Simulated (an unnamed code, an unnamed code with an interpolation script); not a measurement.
# Cs2HfF6 (P-3m1): quasiparticle bands by Wannier interpolation, part 3 of 3

Wanted: quasiparticle gap and band widths of Cs2HfF6 (P-3m1) over the whole zone.

unnamed code; LDA, Wannier functions and G0W0, plane waves, PAW. Known limits of the many-body steps: not at the basis limit; no spin-orbit coupling.

So far. Step 3 (Wannier functions (Cs:6s F:2p Hf:5d) on 12×12×8): Near the gap the model misses directly solved bands by 0.2 meV r.m.s. and by 5 meV at most in the window tested. This tests the starting bands, not the corrections carried with them. Step 4 (G0W0 at every point of the mesh: 6×6×4 mesh, 737 empty …): The gap on the mesh goes from 6.38 eV to 10.07 eV, a correction of +3.68 eV.

## 5. Interpolating the corrections (continued)

Second differences of levels solved directly at the displaced points, plus the interpolated correction, at the quasiparticle band edges; no spin-orbit coupling; left empty where the band is flat or the interpolated correction rules the curvature. Effective masses, by row:

| carrier | point | Cartesian direction | band | LDA mass (m_e) | G0W0 mass (m_e) |
| --- | --- | --- | --- | --- | --- |
| hole | -0.190 0.190 -0.033 | 100 | 43 | 3.416 | 3.039 |
| hole | -0.190 0.190 -0.033 | 010 | 43 | 9.76 | 7.24 |
| hole | -0.190 0.190 -0.033 | 001 | 43 | 2.465 | 2.189 |
| hole | -0.190 0.190 -0.033 | 111 | 43 | 7.119 | 5.675 |

Corrections by starting level (eV, on the run's own energy scale, so only their differences matter):

| start | correction |
| --- | --- |
| -2.33 | −1.92 |
| -2.19 | −1.89 |
| -1.87 | −1.92 |
| -1.54 | −1.90 |
| -1.36 | −1.89 |
| -1.03 | −1.92 |
| -0.85 | −1.91 |
| -0.69 | −1.90 |
| -0.49 | −1.88 |
| -0.29 | −1.88 |
| -0.18 | −1.86 |
| -0.11 | −1.84 |
| -0.06 | −1.84 |
| -0.04 | −1.83 |
| 6.38 | +1.85 |
| 6.97 | +2.16 |
| 7.53 | +2.28 |
| 8.97 | +1.72 |

## 6. LDA+SOC bands, for comparison

The many-body steps leave out spin-orbit coupling, so its effect is taken from a two-component run, with twice the bands.

This step: DFT, LDA with spin-orbit coupling, plane waves, PAW; PAW set soft_1.

input.yaml reads:

```yaml
crystal:
  lattice:
    - [6.39, 0.0, 0.0]
    - [-3.195, 5.5339023302, 0.0]
    - [0.0, 0.0, 5.0]
  atoms:
    - { symbol: Cs, position: [0.3333333333, 0.6666666667, 0.692] }
    - { symbol: Cs, position: [0.6666666667, 0.3333333333, 0.308] }
    - { symbol: Hf, position: [0.0, 0.0, 0.0] }
    - { symbol: F, position: [0.16, 0.84, 0.198] }
    - { symbol: F, position: [0.16, 0.32, 0.198] }
    - { symbol: F, position: [0.68, 0.84, 0.198] }
    - { symbol: F, position: [0.84, 0.16, 0.802] }
    - { symbol: F, position: [0.32, 0.16, 0.802] }
    - { symbol: F, position: [0.84, 0.68, 0.802] }
kpoints:
  mp_grid: { grid: [6, 6, 4] }
  band_path:
    path:
      - [[0.0, 0.0, 0.0], [0.5, 0.0, 0.0], [0.33333333, 0.33333333, 0.0], [0.0, 0.0, 0.0], [0.0, 0.0, 0.5], [0.5, 0.0, 0.5], [0.33333333, 0.33333333, 0.5], [0.0, 0.0, 0.5]]
      - [[0.5, 0.0, 0.5], [0.5, 0.0, 0.0]]
      - [[0.33333333, 0.33333333, 0.5], [0.33333333, 0.33333333, 0.0]]
    npoints: 10
hamiltonian:
  xc: lda
  pseudopotentials: { kind: paw_fr, paw: { folder: soft_1 }, xc_functional: pbe }
scf:
  occupations: { method: fermi_dirac, width: 0.02 }
  n_extra_bands: 14
magnetization:
  noncollinear: true
  spin_orbit: true
output:
  eigenvalues: true
  forces: true
  stress: true
```

Started as:

```
> dft run input.yaml --threads 2 --pin off --max-ram 92160MiB --backend cuda --events-out ev --progress --plain --runs-dir out --devices 1 --max-vram 13GiB
```

Numbers of over 12 decimals in the logs are rounded to 6 here.

The program printed:

```text
[...]
GPUs: using 1 of 1 available (devices: 1).
[...]
non-collinear run that drives no moment, with spin-orbit: no starting moment large enough to seed its density (crystal.atoms[].spin), no starting occupations that ask for one, no magnetisation constraint and no magnetic field, so the semilocal B_xc is pinned to zero
[...]
GPU FFT provider: cuFFT
GPU libraries: cuBLAS 13.8.2, cuFFT 12.4.0, cuSOLVER 12.3.4
Crystal: 9 atoms, lattice volume = 176.808 Å³
Basis set: ecut = 420 eV, 3485 PW (Γ)
Bands: 100, of which v1, the nominal top of the filled ones, is band 86 counted from 1 (85 counted from 0)
Symmetry: 12 space group operations + 12 with time reversal
[...]
k-points: 24 of 144
Projection manifold: j_resolved (fully-relativistic pseudo-atomic orbitals)
[...]
GPU buffer pool allocated for 72900 grid points (all kernels)
[...]
SCF iter   1: F=—  HF=-31309.733673 eV  |F-HF|=—  |Δ(HF+E_count)|=         —  Δρ=2.22e-1  dr2=9.53e1  dr2_m=0.00e0 (ungated)  ethr=3.10e-3  |M|=0.00e0 ∫|m|=0.00e0 μB  |m|>n=0.0e0 m-floor=0.0e0 τ_xc=0.0e0  β_m=0.30  ⟨swp⟩=8.7  Hψ=5778  notcnv=0  defer=4
[...]
spin=Noncollinear: Resta preconditioning applied to the charge; magnetization (m_x, m_y, m_z) channels mix plain (no charge-response kernel on spin).
[...]
site 5: m = (+0.0000, +0.0000, +0.0000) μB, |m| = 0.0000 μB  (R = 0.84 Å)
  site 6: m = (+0.0000, +0.0000, +0.0000) μB, |m| = 0.0000 μB  (R = 0.84 Å)
  site 7: m = (+0.0000, +0.0000, +0.0000) μB, |m| = 0.0000 μB  (R = 0.84 Å)
  site 8: m = (+0.0000, +0.0000, +0.0000) μB, |m| = 0.0000 μB  (R = 0.84 Å)
Free energy (F): -31290.048205 eV
[...]
Internal energy: -31290.048205 eV  (E = F + TS)
E sigma→0 (E₀):  -31290.048205 eV
Fermi energy:    5.079821 eV
[...]
--- Forces (eV/Å), atoms counted from 1 ---
  atom   1  Cs     0.00000000    -0.00000000     0.05282952
  atom   2  Cs    -0.00000000     0.00000000    -0.05282952
  atom   3  Hf     0.00000000    -0.00000000     0.00000000
  atom   4  F     -0.70577592     0.40747992     0.13978840
  atom   5  F      0.00000000    -0.81495983     0.13978840
  atom   6  F      0.70577592     0.40747992     0.13978840
  atom   7  F      0.70577592    -0.40747992    -0.13978840
  atom   8  F     -0.70577592    -0.40747992    -0.13978840
  atom   9  F     -0.00000000     0.81495983    -0.13978840
  max |Σ_I F_I| component: 3.33e-16 eV/Å
--- Stress (GPa, compression-positive) ---
       -5.821716       0.000000      -0.000000
        0.000000      -5.821716       0.000000
       -0.000000       0.000000      -2.350338
  P = ⅓ Tr σ = -4.6646 GPa (-46.646 kbar)
--- Band table (eV; the first three rows and the last of 24) ---
  k-point 0: bands = [... 82 lower, 1.8314, 1.8314, 1.8561, 1.8561, 8.2282, 8.2282, 9.1342, 9.1342, ... 10 higher]
  k-point 1: bands = [... 82 lower, 1.7919, 1.7919, 1.7980, 1.7980, 8.5774, 8.5774, 9.1889, 9.1889, ... 10 higher]
  k-point 2: bands = [... 82 lower, 1.7320, 1.7320, 1.7583, 1.7583, 8.9124, 8.9124, 9.2446, 9.2446, ... 10 higher]
  k-point 23: bands = [... 82 lower, 1.7476, 1.7476, 1.7593, 1.7593, 9.0244, 9.0244, 9.3147, 9.3147, ... 10 higher]
[key lines of the parts left out:]
SCF converged after 10 iterations
Magnetization: |M| = 0.0000 μB,  M = (+0.0000, +0.0000, +0.0000) μB
```

The job ended after 19 s (1 × NVIDIA H100 80GB HBM3 (shared by 6 runs) with 2 threads of AMD EPYC 7R13 (Zen 3), shared host; peak memory 2.1 GiB; 31 s of CPU time).

This step gave:

```
pressure             : -4.665 GPa
filled bands         : 86
gap                  : 6.346 eV
valence top at       : k = (0.100, 0.100, 0.000)
conduction bottom at : Γ
least direct gap     : 6.372 eV
```

The gap stands −0.04 eV against LDA.

## 7. Summary of results

| Item | Value |
| --- | --- |
| LDA gap | 6.38 eV |
| G0W0 gap over the zone | 10.07 eV, indirect |
| least direct G0W0 gap, in the model | 10.10 eV |
| with the spin-orbit change | 10.03 eV |
| GW settings | 6×6×4 mesh, 737 empty bands, screening to 150 eV, PAW set soft_1 files |
| known limits | not at the basis limit; no spin-orbit coupling |

In words: The Wannier model follows the LDA bands to under 1 meV r.m.s. near the gap. The G0W0 gap over the zone is 10.07 eV, indirect, from k = (-0.190, 0.190, -0.033) to Γ; on the mesh alone it is 10.07 eV, nearly the same. The valence width in the model goes from 2.33 eV to 2.45 eV. LDA+SOC gives a gap of 6.35 eV on the same path, a spin-orbit change of −0.04 eV that would bring the G0W0 gap to 10.03 eV. Bands and cutoff are finite, so the gap is not at the basis limit. The miss can reach some tenths of an eV and take either sign; the mesh is an error of its own. Above the frozen window of the model the interpolated levels need not meet the computed ones, even at points of the mesh.

[Paths, hosts, dates, memory and timing lines, banners, echoed tables and standing remarks are left out of the program output.]

[Logs are printed without paths, hosts, clocks, repeated set-up lines and the standing remarks that a program may print on its own settings, such as how far it seeks lower states.]

[Runs of the session that timed out or met a known fault of the program may be left out.]

[Hosts, paths, dates, database ids (printed as entryN), source tags and the programs' standing remarks are cut or masked in the printed files.]
